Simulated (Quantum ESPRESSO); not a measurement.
# How the k mesh moves the magnetism of MnSe, part 2 of 2

Two starts of MnSe are run at each rung of the k mesh.

Quantum ESPRESSO 7.5; PBE; plane waves with GBRV 1.5 PBE potentials, no spin-orbit coupling (settings of the first rung).

So far, absolute magnetization (μB): step 4 (rung 2, start ferro +) 4.85; step 6 (k-mesh 6×6×6) 4.84.

The database entry behind the starting cell is an old determination (1938), so it need not match the best structure at ambient conditions.

**7. Rung 4, start antiferro q=(0,0,1/2) +-**

The input, pw.in:

```
&CONTROL
  calculation = 'scf'
  prefix = 'pwscf'
  outdir = './tmp'
  pseudo_dir = './pseudo'
  disk_io = 'nowf'
  tprnfor = .true.
  tstress = .true.
/
&SYSTEM
  ibrav = 0
  nat = 4
  ntyp = 3
  ecutwfc = 40
  ecutrho = 280
  nbnd = 30
  occupations = 'smearing'
  smearing = 'fd'
  degauss = 0.00734986
  nspin = 2
  starting_magnetization(1) = 0.3
  starting_magnetization(2) = -0.3
  starting_magnetization(3) = 0
/
&ELECTRONS
  conv_thr = 8d-09
  electron_maxstep = 150
  mixing_beta = 0.3
/
ATOMIC_SPECIES
Mn1    54.9380 mn_pbe_v1.5.uspp.F.UPF
Mn2    54.9380 mn_pbe_v1.5.uspp.F.UPF
Se     78.9710 se_pbe_v1.uspp.F.UPF
CELL_PARAMETERS angstrom
   0.0000000000    2.9100000000    2.9100000000
   2.9100000000    0.0000000000    2.9100000000
   5.8200000000    5.8200000000    0.0000000000
ATOMIC_POSITIONS crystal
Mn1     0.0000000000    0.0000000000    0.0000000000
Mn2     0.0000000000    0.0000000000    0.5000000000
Se      0.2500000000    0.2500000000    0.1250000000
Se      0.2500000000    0.2500000000    0.6250000000
K_POINTS automatic
6 6 3 0 0 0
```

On the command line:

```console
OMP_NUM_THREADS=1 mpirun -n 2 pw.x -nk 2 -in pw.in > pw.out
```

What it wrote:

```text
     [... lines left out ...]
Program PWSCF v.7.5 starts
     [... lines left out ...]
     number of atoms/cell      =            4
     [... lines left out ...]
     number of electrons       =        42.00
     number of Kohn-Sham states=           30
     kinetic-energy cutoff     =      40.0000  Ry
     charge density cutoff     =     280.0000  Ry
     scf convergence threshold =      8.0E-09
     [... lines left out ...]
      6 Sym. Ops. (no inversion) found
     [... lines left out ...]
     number of k points=    16  Fermi-Dirac smearing, width (Ry)=  0.0073
     [... lines left out ...]
     iteration # 12     ecut=    40.00 Ry     beta= 0.30
     [... lines left out ...]
     Magnetic moment per site  (integrated on atomic sphere of radius R)
     atom   1 (R=0.253)  charge= 13.1210  magn=  4.0810
     atom   2 (R=0.253)  charge= 13.1210  magn= -4.0810
     atom   3 (R=0.253)  charge=  3.8542  magn=  0.0394
     atom   4 (R=0.253)  charge=  3.8542  magn= -0.0394
     [... lines left out ...]
     the Fermi energy is     7.0379 ev
!    total energy              =    -509.75251891 Ry
     estimated scf accuracy    <          7.3E-10 Ry
     smearing contrib. (-TS)   =      -0.00038172 Ry
     [... lines left out ...]
     total magnetization       =    -0.00 Bohr mag/cell
     absolute magnetization    =     9.18 Bohr mag/cell
     convergence has been achieved in  12 iterations
     [... lines left out ...]
     Total force =     0.019894     Total SCF correction =     0.000023
     [... lines left out ...]
          total   stress  (Ry/bohr**3)                   (kbar)     P=        4.05
     [... lines left out ...]
```

Elapsed: 23 s, on 2 MPI ranks of AMD EPYC 9B45 (Zen 5), shared host; peak memory 0.33 GiB.

Read from the output:

| Quantity | Value |
| --- | --- |
| magnetization | 0 μB |
| final state | antiferromagnetic |
| largest moment | 4.081 μB |

**8. Rung 5, start ferro +**

The input, pw.in:

```
&CONTROL
  calculation = 'scf'
  prefix = 'pwscf'
  outdir = './tmp'
  pseudo_dir = './pseudo'
  disk_io = 'nowf'
  tprnfor = .true.
  tstress = .true.
/
&SYSTEM
  ibrav = 0
  nat = 2
  ntyp = 2
  ecutwfc = 40
  ecutrho = 280
  nbnd = 19
  occupations = 'smearing'
  smearing = 'fd'
  degauss = 0.00734986
  nspin = 2
  starting_magnetization(1) = 0.3
  starting_magnetization(2) = 0
/
&ELECTRONS
  conv_thr = 4d-09
  electron_maxstep = 150
  mixing_beta = 0.3
/
ATOMIC_SPECIES
Mn     54.9380 mn_pbe_v1.5.uspp.F.UPF
Se     78.9710 se_pbe_v1.uspp.F.UPF
CELL_PARAMETERS angstrom
   0.0000000000    2.9100000000    2.9100000000
   2.9100000000    0.0000000000    2.9100000000
   2.9100000000    2.9100000000    0.0000000000
ATOMIC_POSITIONS crystal
Mn      0.0000000000    0.0000000000    0.0000000000
Se      0.2500000000    0.2500000000    0.2500000000
K_POINTS automatic
8 8 8 0 0 0
```

What it wrote:

```text
     [... lines left out ...]
Program PWSCF v.7.5 starts
     [... lines left out ...]
     number of atoms/cell      =            2
     [... lines left out ...]
     number of electrons       =        21.00
     number of Kohn-Sham states=           19
     kinetic-energy cutoff     =      40.0000  Ry
     charge density cutoff     =     280.0000  Ry
     scf convergence threshold =      4.0E-09
     [... lines left out ...]
     24 Sym. Ops. (no inversion) found
     [... lines left out ...]
     number of k points=    29  Fermi-Dirac smearing, width (Ry)=  0.0073
     [... lines left out ...]
     iteration # 10     ecut=    40.00 Ry     beta= 0.30
     [... lines left out ...]
     Magnetic moment per site  (integrated on atomic sphere of radius R)
     atom   1 (R=0.253)  charge= 13.1096  magn=  4.1921
     atom   2 (R=0.253)  charge=  3.8622  magn=  0.0805
     [... lines left out ...]
     the Fermi energy is     7.0708 ev
!    total energy              =    -254.86273263 Ry
     estimated scf accuracy    <          1.1E-09 Ry
     smearing contrib. (-TS)   =      -0.00186506 Ry
     [... lines left out ...]
     total magnetization       =     4.87 Bohr mag/cell
     absolute magnetization    =     4.87 Bohr mag/cell
     convergence has been achieved in  10 iterations
     [... lines left out ...]
     Total force =     0.000000     Total SCF correction =     0.000000
     [... lines left out ...]
          total   stress  (Ry/bohr**3)                   (kbar)     P=       24.67
     [... lines left out ...]
```

Elapsed: 9 s, on 2 MPI ranks; peak memory 0.24 GiB.

This step gave:

* magnetization: 4.868 μB
* final state: ferromagnetic
* largest moment: 4.192 μB

**9. Rung 5, start antiferro q=(0,0,1/2) +-**

The input, pw.in:

```
&CONTROL
  calculation = 'scf'
  prefix = 'pwscf'
  outdir = './tmp'
  pseudo_dir = './pseudo'
  disk_io = 'nowf'
  tprnfor = .true.
  tstress = .true.
/
&SYSTEM
  ibrav = 0
  nat = 4
  ntyp = 3
  ecutwfc = 40
  ecutrho = 280
  nbnd = 30
  occupations = 'smearing'
  smearing = 'fd'
  degauss = 0.00734986
  nspin = 2
  starting_magnetization(1) = 0.3
  starting_magnetization(2) = -0.3
  starting_magnetization(3) = 0
/
&ELECTRONS
  conv_thr = 8d-09
  electron_maxstep = 150
  mixing_beta = 0.3
/
ATOMIC_SPECIES
Mn1    54.9380 mn_pbe_v1.5.uspp.F.UPF
Mn2    54.9380 mn_pbe_v1.5.uspp.F.UPF
Se     78.9710 se_pbe_v1.uspp.F.UPF
CELL_PARAMETERS angstrom
   0.0000000000    2.9100000000    2.9100000000
   2.9100000000    0.0000000000    2.9100000000
   5.8200000000    5.8200000000    0.0000000000
ATOMIC_POSITIONS crystal
Mn1     0.0000000000    0.0000000000    0.0000000000
Mn2     0.0000000000    0.0000000000    0.5000000000
Se      0.2500000000    0.2500000000    0.1250000000
Se      0.2500000000    0.2500000000    0.6250000000
K_POINTS automatic
8 8 4 0 0 0
```

What it wrote:

```text
     [... lines left out ...]
Program PWSCF v.7.5 starts
     [... lines left out ...]
     number of atoms/cell      =            4
     [... lines left out ...]
     number of electrons       =        42.00
     number of Kohn-Sham states=           30
     kinetic-energy cutoff     =      40.0000  Ry
     charge density cutoff     =     280.0000  Ry
     scf convergence threshold =      8.0E-09
     [... lines left out ...]
      6 Sym. Ops. (no inversion) found
     [... lines left out ...]
     number of k points=    35  Fermi-Dirac smearing, width (Ry)=  0.0073
     [... lines left out ...]
     iteration # 12     ecut=    40.00 Ry     beta= 0.30
     [... lines left out ...]
     Magnetic moment per site  (integrated on atomic sphere of radius R)
     atom   1 (R=0.253)  charge= 13.1209  magn=  4.0818
     atom   2 (R=0.253)  charge= 13.1209  magn= -4.0818
     atom   3 (R=0.253)  charge=  3.8541  magn=  0.0393
     atom   4 (R=0.253)  charge=  3.8541  magn= -0.0393
     [... lines left out ...]
     the Fermi energy is     7.0241 ev
!    total energy              =    -509.75261370 Ry
     estimated scf accuracy    <          9.0E-10 Ry
     smearing contrib. (-TS)   =      -0.00034559 Ry
     [... lines left out ...]
     total magnetization       =    -0.00 Bohr mag/cell
     absolute magnetization    =     9.18 Bohr mag/cell
     convergence has been achieved in  12 iterations
     [... lines left out ...]
     Total force =     0.019796     Total SCF correction =     0.000018
     [... lines left out ...]
          total   stress  (Ry/bohr**3)                   (kbar)     P=        4.03
     [... lines left out ...]
```

It took 39 s on 2 MPI ranks; peak memory 0.44 GiB; 78 s of CPU time.

Read from the output:

* magnetization: 0 μB
* final state: antiferromagnetic
* largest moment: 4.082 μB

**10. What a mistake does**

As a test, an input with a fault in it is run.

The input, pw.in:

```
&CONTROL
  calculation = 'scf'
  prefix = 'pwscf'
  outdir = './tmp'
  pseudo_dir = './pseudo'
  disk_io = 'nowf'
  tprnfor = .true.
  tstress = .true.
/
&SYSTEM
  ibrav = 0
  nat = 2
  ntyp = 2
  ecutwfc = 40
  ecutrho = 280
  nbnd = 19
  occupations = 'smearing'
  smearing = 'fd'
  degauss = 0.00734986
  nspin = 2
  starting_magnetization(1) = 0.3
  starting_magnetization(2) = 0
/
&ELECTRONS
  conv_thr = 4d-09
  electron_maxstep = 60
  mixing_beta = 0.3
/
ATOMIC_SPECIES
Mn     54.9380 missing.upf
Se     78.9710 se_pbe_v1.uspp.F.UPF
CELL_PARAMETERS angstrom
   0.0000000000    2.9100000000    2.9100000000
   2.9100000000    0.0000000000    2.9100000000
   2.9100000000    2.9100000000    0.0000000000
ATOMIC_POSITIONS crystal
Mn      0.0000000000    0.0000000000    0.0000000000
Se      0.2500000000    0.2500000000    0.2500000000
K_POINTS automatic
8 8 8 0 0 0
```

What it wrote:

```text
     [... lines left out ...]
Program PWSCF v.7.5 starts
     Error in routine readpp (1):
     file ./pseudo/missing.upf not found
 %%%%%%%%%%%%%%%%%%%%%%%%%%%%%%%%%%%%%%%%%%%%%%%%%%%%%%%%%%%%%%%%%%%%%%%%%%%%%%
     stopping ...
```

Elapsed: 0.57 s, on 2 MPI ranks; peak memory 0.05 GiB.

The input was rejected at the start.

The program's message: “readpp (1): file ./pseudo/missing.upf not found”

The fault put into the input: a potential file that isn't there.

**11. The rungs together**

Ladder, by row:

| rung | mesh | state from the first start | state from the second start | second less first (meV a seeded atom) | moment, first (μB) | moment, second (μB) | CPU time (s) |
| --- | --- | --- | --- | --- | --- | --- | --- |
| 1 | 2x2x2 | ferromagnetic | antiferromagnetic | -165.2 | 3.836 | 3.927 | 26.87 |
| 2 | 4x4x4 | ferromagnetic | antiferromagnetic | -193.2 | 4.18 | 4.072 | 40.77 |
| 4 | 6x6x6 | ferromagnetic | antiferromagnetic | -184.5 | 4.18 | 4.081 | 57.93 |
| 5 | 8x8x8 | ferromagnetic | antiferromagnetic | -184.7 | 4.192 | 4.082 | 95.82 |

**12. Outcome**

| Property | Result |
| --- | --- |
| range of the largest moment, first start | 3.84 to 4.19 μB; second start 3.93 to 4.08 μB |
| range of CPU time | 27 s to 96 s |
| range of the energy difference | -193 to -165 meV a seeded atom |
| first rung that agrees with the last (margins below) | 2 |

**Reading.** From rung 2 on the states are those of the last rung, the moments stay within 0.05 μB of it and the difference within 9.2 meV; rung 2 took 43 % of its CPU time. Energies are free energies at an electronic temperature of 1160 K, which lowers moments and differences where the moments are itinerant.

[Logs and program files are shortened in this print: banners, set-up blocks, solver, clock and traceback lines can be left out without a mark of their own.]

[Logs are printed without paths, hosts, clocks, repeated set-up lines and the standing remarks that a program may print on its own settings, such as how far it seeks lower states.]

[Hosts, paths, dates, database ids (printed as entryN), source tags and the programs' standing remarks are cut or masked in the printed files.]

[Where a cell is said to come from a database of computed structures, the database is the Materials Project.]
